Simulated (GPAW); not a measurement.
# Optical spectrum of NaScSe2, level by level

Settings are changed, step by step, from a base run on NaScSe2.

Calculated with GPAW 26.7.0; DFT, LDA, plane-wave PAW (GPAW data sets), scalar-relativistic, RPA, optical limit.

**1. Set-up**

The structure is trigonal, space group R-3m (No. 166). The conventional cell has a = 3.919 Å, b = 3.919 Å, c = 20.708 Å, α = 90.00°, β = 90.00°, γ = 120.00°. Se has 3 Sc at 2.72 Å and 3 Na at 2.98 Å nearest. Sc has 6 Se at 2.72 Å nearest. Nearest to Na lie 6 Se at 2.98 Å. Farther neighbours and most contacts between anions are not listed.

As a file:

```cif
data_structure
_symmetry_space_group_name_H-M 'P 1'
_symmetry_Int_Tables_number 1
_cell_length_a 7.2641
_cell_length_b 7.2641
_cell_length_c 7.2641
_cell_angle_alpha 31.300
_cell_angle_beta 31.300
_cell_angle_gamma 31.300
_cell_volume 91.82
loop_
_atom_site_label
_atom_site_type_symbol
_atom_site_fract_x
_atom_site_fract_y
_atom_site_fract_z
_atom_site_occupancy
Se1 Se 0.76042 0.76042 0.76042 1
Se2 Se 0.23958 0.23958 0.23958 1
Sc3 Sc 0.50000 0.50000 0.50000 1
Na4 Na 0.00000 0.00000 0.00000 1
```

**2. Ground state**

First the ground state: is it a metal or has it a gap?

This step: DFT, LDA, plane-wave PAW (GPAW data sets), scalar-relativistic, ground state (GPAW 26.7.0).

Contents of gs.py:

```python
from ase import Atoms
from ase.dft.bandgap import bandgap
from gpaw import GPAW, PW, FermiDirac

atoms = Atoms(['Se', 'Se', 'Sc', 'Na'],
              cell=[[1.959549965388, 1.131346700007, 6.902670000000],
                    [-1.959549965388, 1.131346700007, 6.902670000000],
                    [0.000000000000, -2.262693400014, 6.902670000000]],
              scaled_positions=[[0.760420000000, 0.760420000000, 0.760420000000],
                                [0.239580000000, 0.239580000000, 0.239580000000],
                                [0.500000000000, 0.500000000000, 0.500000000000],
                                [0.000000000000, 0.000000000000, 0.000000000000]],
              pbc=[True, True, True])
atoms.calc = GPAW(mode=PW(400), xc='LDA', kpts={'size': (7, 7, 7), 'gamma': True},
                  occupations=FermiDirac(0.05), maxiter=150, txt='gs.txt')
print('energy (eV)', atoms.get_potential_energy())
print('Fermi level (eV)', atoms.calc.get_fermi_level())
print('valence electrons', atoms.calc.get_number_of_electrons())
print('gap (eV)', bandgap(atoms.calc, output=None)[0])
print('direct gap (eV)', bandgap(atoms.calc, direct=True, output=None)[0])
atoms.calc.write('gs.gpw')
```

Started as:

```bash
$ OMP_NUM_THREADS=1 python gs.py
```

Numbers of over 12 decimals in the logs are rounded to 6 here.

The log of the run:

```text
__  _  _
 | _ |_)|_||  |
 |__||  | ||/\| - 26.7.0

Versions:
  Python: 3.12.14
  ASE:    3.29.0
  Numpy:  2.5.5
  Scipy:  1.18.1
  Libxc:  7.0.0

Input parameters:
  mode=PW(ecut=400.0),
  kpts=MonkhorstPack(size=(7, 7, 7), gamma=True),
  maxiter=150,
  occupations=Occupations(name='fermi-dirac', width=0.05, fixmagmom=False),
  xc=XC(name='LDA')

Diagonalizing LCAO Hamiltonian
Converting LCAO to pw mode

       Se

[...]
|         20 |         7.906 |     0.000 |
|         21 |         8.647 |     0.000 |

Gap: 1.178 eV
Transition (v -> c):
  (s=0, k=0, n=14, [0.00, 0.00, 0.00]) -> (s=0, k=39, n=15, [0.43, 0.43, -0.14])
Direct/indirect transitions are different
Direct gap: 1.821 eV
Transition at: (s=0, k=0, n=14, [0.00, 0.00, 0.00])

--- standard output ---
energy (eV) -21.403551
Fermi level (eV) 4.558835
valence electrons 30.0
gap (eV) 1.178255
direct gap (eV) 1.820960
[key lines of the parts left out:]
Converged in 11 steps
Free energy:     -21.403552
dipole moment: (-0.000000, -0.000000, -19.505103)  # |e|*Ang
```

Elapsed: 97 s, on 1 thread of Arm Neoverse V1, shared host; peak memory 0.23 GiB.

Read-outs, printed or worked out from the files:

* energy: -21.40 eV
* Fermi energy: 4.559 eV
* gap on the k-mesh: 1.178 eV
* direct gap on the mesh: 1.821 eV
* electrons: 30

There is a gap, 1.18 eV on this mesh (points off the mesh can give less), so no carriers' term is needed.

**3. Bands for the response**

The response needs many more empty bands than the density does.

This step: DFT, LDA, plane-wave PAW (GPAW data sets), scalar-relativistic, bands at fixed density (GPAW 26.7.0).

Contents of nscf.py:

```python
from ase.dft.bandgap import bandgap
from gpaw import GPAW, FermiDirac

calc = GPAW('gs.gpw').fixed_density(kpts={'size': (10, 10, 10), 'gamma': True}, nbands=65, convergence={'bands': 59},
                                    occupations=FermiDirac(0.001), txt='nscf.txt')
print('gap (eV)', bandgap(calc, output=None)[0])
print('direct gap (eV)', bandgap(calc, direct=True, output=None)[0])
print('top band over the Fermi level (eV)', min(calc.get_eigenvalues(kpt=k)[58] for k in range(len(calc.get_ibz_k_points()))) - calc.get_fermi_level())
calc.write('full.gpw', mode='all')
```

Started as:

```bash
$ OMP_NUM_THREADS=1 python nscf.py
```

The log of the run:

```text
Diagonalizing LCAO Hamiltonian
Converting LCAO to pw mode
convergence criteria:
- Maximum integral of absolute [eigenst]ate change: 4e-08 eV^2 / valence electron
maximum number of iterations: 150

SCF iterations
|iter     |      energy | eigst |  dens |
|iter:   1||             | +3.72 |       |
|iter:   2||             | +2.43 |       |
|iter:   3||             | +1.50 |       |
[...]
|iter:  15||             | -6.65 |       |
|iter:  16||             | -7.03 |       |
|iter:  17||             | -7.45c|       |
SCF steps: 17
  __  _  _
 | _ |_)|_||  |
 |__||  | ||/\| - 26.7.0

Versions:
  Python: 3.12.14
  ASE:    3.29.0
  Numpy:  2.5.5
  Scipy:  1.18.1
  Libxc:  7.0.0

Input parameters:
  mode=PW(ecut=400.0),
  convergence={'bands': 59},
  gpts=array([35, 35, 35]),
  kpts=MonkhorstPack(size=(10, 10, 10), gamma=True),
  maxiter=150,
  nbands=65,
  occupations=Occupations(name='fermi-dirac', width=0.001, fixmagmom=False),
  parallel={},
  xc=XC(name='LDA')

--- standard output ---
gap (eV) 1.150973
direct gap (eV) 1.820960
top band over the Fermi level (eV) 27.140690
```

The job ended after 17 min (1 thread; peak memory 0.46 GiB).

Numbers from this step:

| Quantity | Value |
| --- | --- |
| gap on the k-mesh | 1.151 eV |

**4. Dielectric function, RPA**

Local fields let the induced charge screen the field inside the cell, which as a rule lowers ε, most along directions where the density is uneven.

This step: DFT, LDA, plane-wave PAW (GPAW data sets), scalar-relativistic, RPA, optical limit (GPAW 26.7.0).

Contents of df.py:

```python
from gpaw.response.df import DielectricFunction

df = DielectricFunction('full.gpw', frequencies={'type': 'nonlinear', 'domega0': 0.03, 'omega2': 8},
                        ecut=80,
                        eta=0.1,
                        nbands=59,
                        txt='df.txt')
for direction in ['x', 'z']:
    df.get_dielectric_function(xc='RPA', direction=direction, filename=f'df_{direction}.csv')
```

Started as:

```bash
$ OMP_NUM_THREADS=1 python df.py
```

The log of the run:

```text
Using integrator: PointIntegrator
NonLinearFrequencyDescriptor(from 0.000 to 80.325 eV, 520 points)
Nonperiodic BCs:  [False False False]
Using integrator: PointIntegrator
NonLinearFrequencyDescriptor(from 0.000 to 80.325 eV, 520 points)
Nonperiodic BCs:  [False False False]

Calculating chi0 body with:
    Ground state adapter containing:
    Number of spins: 1
    Number of kpoints: 1000
    Number of irreducible kpoints: 116
    Number of completely occupied states: 15
    Number of partially occupied states: 15

    Linear response parametrization:
    q_c: [0.0, 0.0, 0.0]
[...]
Calculating chi0 optical extensions with:
    Ground state adapter containing:
    Number of spins: 1
    Number of kpoints: 1000
    Number of irreducible kpoints: 116
    Number of completely occupied states: 15
    Number of partially occupied states: 15

    Linear response parametrization:
    Number of frequency points: 520
    Planewave cutoff: 80.0
    Number of bands: 59
    Number of planewaves: 143
    Broadening (eta): 0.1
Integrating chi0 head and wings.

Symmetries of q_c:
    Direct symmetries (Uq -> q): 12
    Indirect symmetries (TUq -> q): 0
In total 12 allowed symmetries.

116 groups of equivalent kpoints. 88.4% reduction.

Integral kind: spectral function wings
```

It took 3.1 min on 1 thread; peak memory 0.8 GiB.

This step gave:

```
electronic dielectric constant ε∞, mean over x, y and z (by symmetry where fewer were run) : 6.821
main peak of Im epsilon, first axis                                                        : 2.521 eV
centre of weight of the strongest loss peak in the window                                  : 16.29 eV
```

The Im ε has structure finer than the step of the table below, so its rows give means over 0.5 eV, whole bins alone (the curve runs from 0 to 27.1 eV). Peaks (eV: height): E ∥ x 2.51: 10.6, 2.98: 7.15, 4.20: 7.65, 7.15: 4.55; E ∥ z 5.61: 6.58, 7.27: 7.59.

Values under the direct gap are tails of Lorentzian lines. The Im ε by photon energy; means over each step:

```csv
photon energy (eV),E ∥ x,E ∥ z
0.5,0.0677,0.0187
1.0,0.181,0.0435
1.5,0.640,0.0916
2.0,4.44,0.320
2.5,8.95,2.11
3.0,6.07,2.36
3.5,5.03,2.36
4.0,7.26,3.22
4.5,7.11,3.46
5.0,6.55,3.72
5.5,5.64,5.32
6.0,4.09,5.29
6.5,3.24,4.97
7.0,4.00,6.10
7.5,3.73,6.21
8.0,3.44,3.44
8.5,3.33,2.43
9.0,2.75,2.09
9.5,2.24,1.66
10.0,2.20,1.95
10.5,2.13,1.95
11.0,1.95,1.68
11.5,1.73,1.78
12.0,1.53,1.72
12.5,1.31,1.56
13.0,1.08,1.33
13.5,0.901,1.21
14.0,0.750,1.16
14.5,0.786,1.04
15.0,0.646,0.812
15.5,0.515,0.732
16.0,0.512,0.684
16.5,0.478,0.596
17.0,0.411,0.584
17.5,0.377,0.589
18.0,0.355,0.560
18.5,0.298,0.454
19.0,0.338,0.425
19.5,0.386,0.410
20.0,0.356,0.372
20.5,0.284,0.341
21.0,0.269,0.314
21.5,0.260,0.289
22.0,0.258,0.266
22.5,0.241,0.255
23.0,0.236,0.258
23.5,0.209,0.239
24.0,0.206,0.236
24.5,0.211,0.222
25.0,0.202,0.215
25.5,0.187,0.225
26.0,0.173,0.218
26.5,0.195,0.210
```

**5. Long-range kernel, α = 0.2 with scissors of 1 eV**

The long-range kernel −α/q² adds an attraction of electron and hole with one typed parameter; it suits continuum excitons, not bound series.

This step: DFT, LDA, plane-wave PAW (GPAW data sets), scalar-relativistic, linear-response TDDFT with the long-range kernel, α = 0.2, optical limit (GPAW 26.7.0).

Contents of df.py:

```python
from gpaw.response.df import DielectricFunction

df = DielectricFunction('full.gpw', frequencies={'type': 'nonlinear', 'domega0': 0.03, 'omega2': 8},
                        ecut=80,
                        eta=0.1,
                        nbands=59,
                        eshift=1,
                        txt='df.txt')
for direction in ['x']:
    df.get_dielectric_function(xc='LR0.2', direction=direction, filename=f'df_{direction}.csv')
```

Started as:

```bash
$ OMP_NUM_THREADS=1 python df.py
```

The log of the run:

```text
Using integrator: PointIntegrator
NonLinearFrequencyDescriptor(from 0.000 to 80.325 eV, 520 points)
Nonperiodic BCs:  [False False False]
Using integrator: PointIntegrator
NonLinearFrequencyDescriptor(from 0.000 to 80.325 eV, 520 points)
Nonperiodic BCs:  [False False False]

Calculating chi0 body with:
    Ground state adapter containing:
    Number of spins: 1
    Number of kpoints: 1000
    Number of irreducible kpoints: 116
    Number of completely occupied states: 15
    Number of partially occupied states: 15

    Linear response parametrization:
    q_c: [0.0, 0.0, 0.0]
[...]
Calculating chi0 optical extensions with:
    Ground state adapter containing:
    Number of spins: 1
    Number of kpoints: 1000
    Number of irreducible kpoints: 116
    Number of completely occupied states: 15
    Number of partially occupied states: 15

    Linear response parametrization:
    Number of frequency points: 520
    Planewave cutoff: 80.0
    Number of bands: 59
    Number of planewaves: 143
    Broadening (eta): 0.1
Integrating chi0 head and wings.

Symmetries of q_c:
    Direct symmetries (Uq -> q): 12
    Indirect symmetries (TUq -> q): 0
In total 12 allowed symmetries.

116 groups of equivalent kpoints. 88.4% reduction.

Integral kind: spectral function wings
```

Wall time 3 min (1 thread); peak memory 0.81 GiB.

This step gave:

- electronic dielectric constant ε∞ along x: 6.925
- main peak of Im epsilon, first axis: 3.468 eV
- centre of weight of the strongest loss peak in the window: 17.56 eV

The runs together. Im ε against photon energy; read off at these points:

```csv
photon energy (eV),base run,"long-range kernel, α = 0.2 with scissors of 1 eV"
0.0,0,0
1.0,0.174,0.0689
2.0,4.59,0.255
2.5,10.6,0.728
3.0,7.13,6.79
3.5,4.90,12.6
4.0,7.33,7.85
4.2,7.65,4.92
5.0,6.39,8.15
5.1,6.75,8.26
6.0,4.28,6.51
7.0,4.04,4.08
7.2,4.53,3.11
8.0,3.40,4.09
9.0,2.59,3.31
10.0,2.21,2.49
11.0,2.00,2.15
12.0,1.49,1.94
13.0,1.11,1.44
14.0,0.732,1.08
15.0,0.628,0.718
16.0,0.518,0.617
17.0,0.419,0.514
18.0,0.349,0.416
19.0,0.339,0.347
20.0,0.361,0.342
21.0,0.268,0.363
22.0,0.260,0.269
23.0,0.238,0.262
24.0,0.205,0.241
25.0,0.201,0.208
26.0,0.171,0.205
27.0,0.208,0.174
```

ε∞ along x goes from 7.76 to 6.93, the main peak goes from 2.52 to 3.47 eV and the centre of weight of the strongest loss peak goes from 16.3 to 17.6 eV, at about the same cost with the bands' step included (this step alone took 3 min, against 3.1 min). Kernel and scissors change together here, so their effects are mixed. The two runs hold different numbers of directions, so their times don't compare closely.

**6. Fewer bands**

The geometry of step 4 again, with the band count changed.

How many empty bands does the window need?

This step: DFT, LDA, plane-wave PAW (GPAW data sets), scalar-relativistic, RPA, optical limit (GPAW 26.7.0).

Contents of df.py:

```python
from gpaw.response.df import DielectricFunction

df = DielectricFunction('full.gpw', frequencies={'type': 'nonlinear', 'domega0': 0.03, 'omega2': 8},
                        ecut=80,
                        eta=0.1,
                        nbands=29,
                        txt='df.txt')
for direction in ['x']:
    df.get_dielectric_function(xc='RPA', direction=direction, filename=f'df_{direction}.csv')
```

Started as:

```bash
$ OMP_NUM_THREADS=1 python df.py
```

The log of the run:

```text
Using integrator: PointIntegrator
NonLinearFrequencyDescriptor(from 0.000 to 62.066 eV, 492 points)
Nonperiodic BCs:  [False False False]
Using integrator: PointIntegrator
NonLinearFrequencyDescriptor(from 0.000 to 62.066 eV, 492 points)
Nonperiodic BCs:  [False False False]

Calculating chi0 body with:
    Ground state adapter containing:
    Number of spins: 1
    Number of kpoints: 1000
    Number of irreducible kpoints: 116
    Number of completely occupied states: 15
    Number of partially occupied states: 15

    Linear response parametrization:
    q_c: [0.0, 0.0, 0.0]
[...]
Calculating chi0 optical extensions with:
    Ground state adapter containing:
    Number of spins: 1
    Number of kpoints: 1000
    Number of irreducible kpoints: 116
    Number of completely occupied states: 15
    Number of partially occupied states: 15

    Linear response parametrization:
    Number of frequency points: 492
    Planewave cutoff: 80.0
    Number of bands: 29
    Number of planewaves: 143
    Broadening (eta): 0.1
Integrating chi0 head and wings.

Symmetries of q_c:
    Direct symmetries (Uq -> q): 12
    Indirect symmetries (TUq -> q): 0
In total 12 allowed symmetries.

116 groups of equivalent kpoints. 88.4% reduction.

Integral kind: spectral function wings
```

It took 75 s on 1 thread; peak memory 0.8 GiB.

Numbers from this step:

| Quantity | Value |
| --- | --- |
| electronic dielectric constant ε∞ along x | 7.689 |
| main peak of Im epsilon, first axis | 2.526 eV |

The runs together. The Im ε by photon energy; read off at these points:

```csv
photon energy (eV),base run,fewer bands
0.0,0,0
1.0,0.174,0.172
2.0,4.59,4.50
2.5,10.6,10.5
3.0,7.13,7.20
4.0,7.33,7.26
4.2,7.65,7.59
5.0,6.39,6.37
6.0,4.28,4.30
7.0,4.04,4.03
7.2,4.53,4.52
8.0,3.40,3.37
9.0,2.59,2.60
10.0,2.21,2.29
11.0,2.00,-
12.0,1.49,-
13.0,1.11,-
14.0,0.732,-
15.0,0.628,-
16.0,0.518,-
17.0,0.419,-
18.0,0.349,-
19.0,0.339,-
20.0,0.361,-
21.0,0.268,-
22.0,0.260,-
23.0,0.238,-
24.0,0.205,-
25.0,0.201,-
26.0,0.171,-
27.0,0.208,-
```

ε∞ along x goes from 7.76 to 7.69 and the main peak goes from 2.52 to 2.53 eV, at about the same cost with the bands' step included (this step alone took 75 s, against 3.1 min). The two runs hold different numbers of directions, so their times don't compare closely.

**7. Another setting tried**

In this try the input is made faulty on purpose, to show what that does.

df.py: that of step 6 with these lines changed.

```diff
@@ -5,5 +5,5 @@
                         eta=0.1,
-                        nbands=29,
+                        nbands=59,
                         txt='df.txt')
-for direction in ['x']:
+for direction in ['w']:
     df.get_dielectric_function(xc='RPA', direction=direction, filename=f'df_{direction}.csv')
```

Started as:

```bash
$ OMP_NUM_THREADS=1 python df.py
```

The log of the run:

```text
Using integrator: PointIntegrator
NonLinearFrequencyDescriptor(from 0.000 to 80.325 eV, 520 points)
Nonperiodic BCs:  [False False False]
Using integrator: PointIntegrator
NonLinearFrequencyDescriptor(from 0.000 to 80.325 eV, 520 points)
Nonperiodic BCs:  [False False False]

Calculating chi0 body with:
    Ground state adapter containing:
    Number of spins: 1
    Number of kpoints: 1000
    Number of irreducible kpoints: 116
    Number of completely occupied states: 15
    Number of partially occupied states: 15

    Linear response parametrization:
    q_c: [0.0, 0.0, 0.0]
    Number of frequency points: 520
    Planewave cutoff: 80.0
    Number of bands: 59
    Number of planewaves: 143
    Broadening (eta): 0.1

Integrating chi0 body.

Symmetries of q_c:
    Direct symmetries (Uq -> q): 12
    Indirect symmetries (TUq -> q): 0
In total 12 allowed symmetries.

116 groups of equivalent kpoints. 88.4% reduction.

Integral kind: spectral function

Calculating chi0 optical extensions with:
    Ground state adapter containing:
    Number of spins: 1
    Number of kpoints: 1000
    Number of irreducible kpoints: 116
    Number of completely occupied states: 15
    Number of partially occupied states: 15

    Linear response parametrization:
    Number of frequency points: 520
    Planewave cutoff: 80.0
    Number of bands: 59
    Number of planewaves: 143
    Broadening (eta): 0.1
Integrating chi0 head and wings.

Symmetries of q_c:
    Direct symmetries (Uq -> q): 12
    Indirect symmetries (TUq -> q): 0
In total 12 allowed symmetries.

116 groups of equivalent kpoints. 88.4% reduction.

Integral kind: spectral function wings

--- standard output ---
[traceback left out]
KeyError: 'w'
```

It took 2.9 min on 1 thread; peak memory 0.8 GiB.

The run ended with an error.

The fault put into the input: a direction that is no axis.

The base run's input doesn't have this fault.

(Continued in part 2 of 2.)

[Machine, clock and banner lines and Python warnings are left out of the logs.]

[Logs are printed without paths, hosts, clocks, repeated set-up lines and the standing remarks that a program may print on its own settings, such as how far it seeks lower states.]

[Hosts, paths, dates, database ids (printed as entryN), source tags and the programs' standing remarks are cut or masked in the printed files.]
